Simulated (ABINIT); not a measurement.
# Quasiparticle gap of BP (P6_3mc) in ABINIT

How does a plane-wave GW calculation on BP (P6_3mc) run from the first input to the gap?

Method: LDA and many-body steps on it, plane waves, in ABINIT 10.8.3.

## 1. Set-up

Symmetry: P6_3mc, No. 186, hexagonal system. The conventional cell has a = 3.188 Å, b = 3.188 Å, c = 5.290 Å, α = 90.00°, β = 90.00°, γ = 120.00°. B has 4 P at 1.96 to 1.98 Å nearest. Nearest to P lie 4 B at 1.96 to 1.98 Å. Farther neighbours are not listed.

The cell and positions are those that the Materials Project relaxed with its own functionals (PBE, PBE+U or r2SCAN), kept fixed. This is not the form that BP usually takes at ambient conditions.

## 2. Ground state

This step: ABINIT 10.8.3; DFT, LDA, plane waves, norm-conserving pseudopotentials.

The ground-state density comes first.

Contents of run.abi:

```
acell 3*1.0 Angstrom
rprim 
  3.188315636131 0.000000000018 0.000000000000
  -1.594157818081 2.761162336164 0.000000000000
  0.000000000000 0.000000000000 5.290073530000
ntypat 2
znucl 5 15
natom 4
typat 1 1 2 2
xred 
  0.666666666667 0.333333333333 0.500407340000
  0.333333333333 0.666666666667 0.000407340000
  0.666666666667 0.333333333333 0.874592660000
  0.333333333333 0.666666666667 0.374592660000
pp_dirpath "pseudos"
pseudos "B.upf, P.upf"
ecut 34
ngkpt 6 6 4
nshiftk 1
shiftk 0 0 0
kptopt 1
chksymbreak 0
nband 14
occopt 1
tolvrs 1e-10
nstep 60
prtwf 0
optforces 0
optstress 0
indata_prefix "in"
outdata_prefix "out"
tmpdata_prefix "tmp"
```

On the command line:

```
OMP_NUM_THREADS=1 mpirun -n 8 abinit run.abi > log
```

Numbers of over 12 decimals in the logs are rounded to 6 here.

What it wrote:

```text
.Version 10.8.3 of ABINIT. v10.8.2 released Aug 2026.

 Symmetries : space group P6_3 m c (#186); Bravais hP (primitive hexag.)
================================================================================
 Values of the parameters that define the memory need of the present run
     intxc =       0    ionmov =       0      iscf =       7    lmnmax =       6
     lnmax =       6     mgfft =      54  mpssoang =       3    mqgrid =    3001
     natom =       4  nloc_mem =       1    nspden =       1   nspinor =       1
    nsppol =       1      nsym =      12    n1xccc =    2501    ntypat =       2
    occopt =       1   xclevel =       1
-    mband =          14        mffmem =           1         mkmem =           3
       mpw =        2997          nfft =       55296          nkpt =          21
================================================================================
  Rough estimation (10% accuracy) of disk space for files :
================================================================================

--------------------------------------------------------------------------------
------------- Echo of variables that govern the present computation ------------
--------------------------------------------------------------------------------
 -outvars: echo values of preprocessed input variables --------
            acell      1.8897261259E+00  1.8897261259E+00  1.8897261259E+00 Bohr

      chksymbreak           0
             ecut      3.40000000E+01 Hartree
-          fftalg         312

              ixc       -1012
              kpt      0.00000000E+00  0.00000000E+00  0.00000000E+00
                       1.66666667E-01  0.00000000E+00  0.00000000E+00
                       3.33333333E-01  0.00000000E+00  0.00000000E+00
                       5.00000000E-01  0.00000000E+00  0.00000000E+00
                       1.66666667E-01  1.66666667E-01  0.00000000E+00
                       3.33333333E-01  1.66666667E-01  0.00000000E+00
                       3.33333333E-01  3.33333333E-01  0.00000000E+00
                       0.00000000E+00  0.00000000E+00  2.50000000E-01
                       1.66666667E-01  0.00000000E+00  2.50000000E-01
   [... 10 further rows ...]
                       3.33333333E-01  1.66666667E-01  5.00000000E-01
                       3.33333333E-01  3.33333333E-01  5.00000000E-01
         kptrlatt        6    0    0      0    6    0      0    0    4
          kptrlen      3.61502601E+01
P           mkmem           3
            natom           4
            nband          14
            ngfft          32      32      54
             nkpt          21
            nstep          60
             nsym          12
           ntypat           2
              occ      2.000000  2.000000  2.000000  2.000000  2.000000  2.000000
                       2.000000  2.000000  0.000000  0.000000  0.000000  0.000000
                       0.000000  0.000000
        optforces           0
        optstress           0
            prtwf           0
            rprim      3.1883156361E+00  1.8000000000E-11  0.0000000000E+00
[...]
spgroup         186

           tolvrs      1.00000000E-10

             xred      6.6666666667E-01  3.3333333333E-01  5.0040734000E-01
[...]
znucl        5.00000   15.00000

================================================================================

 chkinp: Checking input parameters for consistency.

================================================================================
== DATASET  1 ==================================================================
-   mpi_nproc: 8, omp_nthreads: 1 (-1 if OMP is not activated)

--- !DatasetInfo
iteration_state: {dtset: 1, }
dimensions: {natom: 4, nkpt: 21, mband: 14, nsppol: 1, nspinor: 1, nspden: 1, mpw: 2997, }
cutoff_energies: {ecut:  34.0, pawecutdg:  -1.0, }
electrons: {nelect:   1.60000000E+01, charge:   0.00000000E+00, occopt:   1.00000000E+00, tsmear:   1.00000000E-02, }

 Real(R)+Recip(G) space primitive vectors, cartesian coordinates (Bohr,Bohr^-1):
 R(1)=  6.0250434  0.0000000  0.0000000  G(1)=  0.1659739  0.0958251  0.0000000
 R(2)= -3.0125217  5.2178406  0.0000000  G(2)=  0.0000000  0.1916502  0.0000000
 R(3)=  0.0000000  0.0000000  9.9967902  G(3)=  0.0000000  0.0000000  0.1000321
 Unit cell volume ucvol=  3.1427625E+02 bohr^3
 Angles (23,13,12)=  9.00000000E+01  9.00000000E+01  1.20000000E+02 degrees

 getcut: wavevector=  0.0000  0.0000  0.0000  ngfft=  32  32  54
         ecut(hartree)=     34.000   => boxcut(ratio)=   2.02342

--- Pseudopotential description ------------------------------------------------
- B Generated using ONCVPSP code by D. R. Hamann
-  5.00000   3.00000  180309                  znucl, zion, pspdat
12 -1012 1 -1 1498                            pspcod,pspxc,lmax,lloc,mmax
     nproj     2     2     0
  pspatm : epsatm=    3.19369156
         --- l  ekb(1:nproj) -->
[...]
pspatm: atomic psp has been read  and splines computed

- P Generated using ONCVPSP code by D. R. Hamann
- 15.00000   5.00000  180309                  znucl, zion, pspdat
12 -1012 2 -1 1298                            pspcod,pspxc,lmax,lloc,mmax
     nproj     2     2     2
  pspatm : epsatm=    7.03163270
         --- l  ekb(1:nproj) -->
[...]
pspatm: atomic psp has been read  and splines computed

   3.27210376E+02                                ecore*ucvol(ha*bohr**3)
--------------------------------------------------------------------------------

_setup2: Arith. and geom. avg. npw (full set) are    2977.063    2977.047

================================================================================

--- !BeginCycle
iteration_state: {dtset: 1, }
solver: {iscf: 7, nstep: 60, nline: 4, wfoptalg: 0, }
tolerances: {tolvrs: 1.00E-10, }

     iter   Etot(hartree)      deltaE(h)  residm     vres2
 ETOT  1  -19.827156507238    -1.983E+01 5.369E-02 1.878E+02
 ETOT  2  -19.877764824119    -5.061E-02 1.977E-02 3.729E+01
 ETOT  3  -19.888714686027    -1.095E-02 2.617E-03 4.164E-01
 ETOT  4  -19.888810480977    -9.579E-05 9.838E-04 4.686E-03
 ETOT  5  -19.888810859503    -3.785E-07 1.262E-04 2.635E-05
 ETOT  6  -19.888810861572    -2.069E-09 4.007E-05 1.696E-07
 ETOT  7  -19.888810861593    -2.114E-11 3.982E-05 1.228E-09
 ETOT  8  -19.888810861593     7.461E-14 3.483E-05 1.236E-11

 At SCF step    8       vres2   =  1.24E-11 < tolvrs=  1.00E-10 =>converged.

--- !ResultsGS
iteration_state: {dtset: 1, }
comment   : Summary of ground state results
lattice_vectors:
- [  6.0250434,   0.0000000,   0.0000000, ]
- [ -3.0125217,   5.2178406,   0.0000000, ]
- [  0.0000000,   0.0000000,   9.9967902, ]
lattice_lengths: [   6.02504,    6.02504,    9.99679, ]
lattice_angles: [ 90.000,  90.000, 120.000, ] # degrees, (23, 13, 12)
lattice_volume:   3.1427625E+02
convergence: {deltae:  7.461E-14, res2:  1.236E-11, residm:  3.483E-05, diffor:  0.000E+00, }
etotal    :  -1.98888109E+01
entropy   :   0.00000000E+00
fermie    :   2.79400463E-01
cartesian_stress_tensor: null
pressure_GPa: null
xred      :
- [  6.6667E-01,   3.3333E-01,   5.0041E-01,  B]
- [  3.3333E-01,   6.6667E-01,   4.0734E-04,  B]
- [  6.6667E-01,   3.3333E-01,   8.7459E-01,  P]
- [  3.3333E-01,   6.6667E-01,   3.7459E-01,  P]
cartesian_forces: null
force_length_stats: {min: null, max: null, mean: null, }

 Integrated electronic density in atomic spheres:
 ------------------------------------------------
 Atom  Sphere_radius  Integrated_density
[...]
4        2.00000          2.93759312
================================================================================

 ----iterations are completed or convergence reached----

 Mean square residual over all n,k,spin=   21.375E-08; max=  34.828E-06
 reduced coordinates (array xred) for    4 atoms
       0.666666666667      0.333333333333      0.500407340000
       0.333333333333      0.666666666667      0.000407340000
       0.666666666667      0.333333333333      0.874592660000
       0.333333333333      0.666666666667      0.374592660000
 rms dE/dt=  0.0000E+00; max dE/dt=  0.0000E+00; dE/dt below (all hartree)
    1       0.000000000000      0.000000000000      0.000000000000
    2       0.000000000000      0.000000000000      0.000000000000
    3       0.000000000000      0.000000000000      0.000000000000
    4       0.000000000000      0.000000000000      0.000000000000

 cartesian coordinates (angstrom) at end:
    1      1.594158     0.920387     2.647192
    2     -1.033e-11     1.840775     0.00215486
    3      1.594158     0.920387     4.626659
    4     -1.033e-11     1.840775     1.981623
 length scales=  1.889726125908  1.889726125908  1.889726125908 bohr
              =  1.000000000000  1.000000000000  1.000000000000 angstroms
 prteigrs : about to open file out_EIG
 Fermi (or HOMO) energy (hartree) =   0.27940   Average Vxc (hartree)=  -0.40646
 Eigenvalues (hartree) for nkpt=  21  k points:
 kpt#   1, nband= 14, wtk=  0.00694, kpt=  0.0000  0.0000  0.0000 (reduced coord)
  -0.29922   -0.18008   -0.06422    0.20195    0.20195    0.26336    0.27940    0.27940
   0.37971    0.37971    0.39606    0.39734    0.49041    0.49041
 prteigrs : prtvol=0 or 1, do not print more k-points.

--- !EnergyTerms
iteration_state     : {dtset: 1, }
comment             : Components of total free energy in Hartree
kinetic             :  9.34439724051387E+00
hartree             :  1.27885844224498E+00
xc                  : -6.64642649999436E+00
Ewald energy        : -2.09813750347438E+01
psp_core            :  1.04115528193776E+00
local_psp           : -6.07266619318749E+00
non_local_psp       :  2.14724590163584E+00
total_energy        : -1.98888108615932E+01
total_energy_eV     : -5.41202114328074E+02
band_energy         :  4.85937099488215E-01

== END DATASET(S) ==============================================================
================================================================================

 -outvars: echo values of variables after computation  --------
           etotal     -1.9888810862E+01
            nband          14
             nkpt          21
          spgroup         186
 [... the other variables as echoed above ...]

 Calculation completed.
```

The job ended after 4.6 s (8 MPI ranks of Arm Neoverse V1, shared host; peak memory 0.52 GiB).

This step gave:

```yaml
total_energy: -541.2021 eV
gap: 0.9249 eV
k_of_the_valence_top: 0, 0, 0
k_of_the_conduction_bottom: 0.3333, 0.3333, 0
least_direct_gap: 2.730 eV
```

The gap is indirect, with the least direct gap 1.80 eV higher.

(Part 1 of 3 ends here.)

[Paths, hosts, dates, memory and timing lines, banners, echoed tables and standing remarks are left out of the program output.]

[Logs are printed without paths, hosts, clocks, repeated set-up lines and the standing remarks that a program may print on its own settings, such as how far it seeks lower states.]

[Runs of the session that timed out or met a known fault of the program may be left out.]

[Hosts, paths, dates, database ids (printed as entryN), source tags and the programs' standing remarks are cut or masked in the printed files.]

[G0W0 gaps are taken among the corrected bands and points alone; a level outside them can change the order at an edge.]

[Where the unnamed code stands beside ABINIT at settings called matched, ABINIT's density can come from a denser mesh and the files from another edition; pairs whose starting gaps differed by over 0.03 eV were left out, so agreement reads better than it is.]
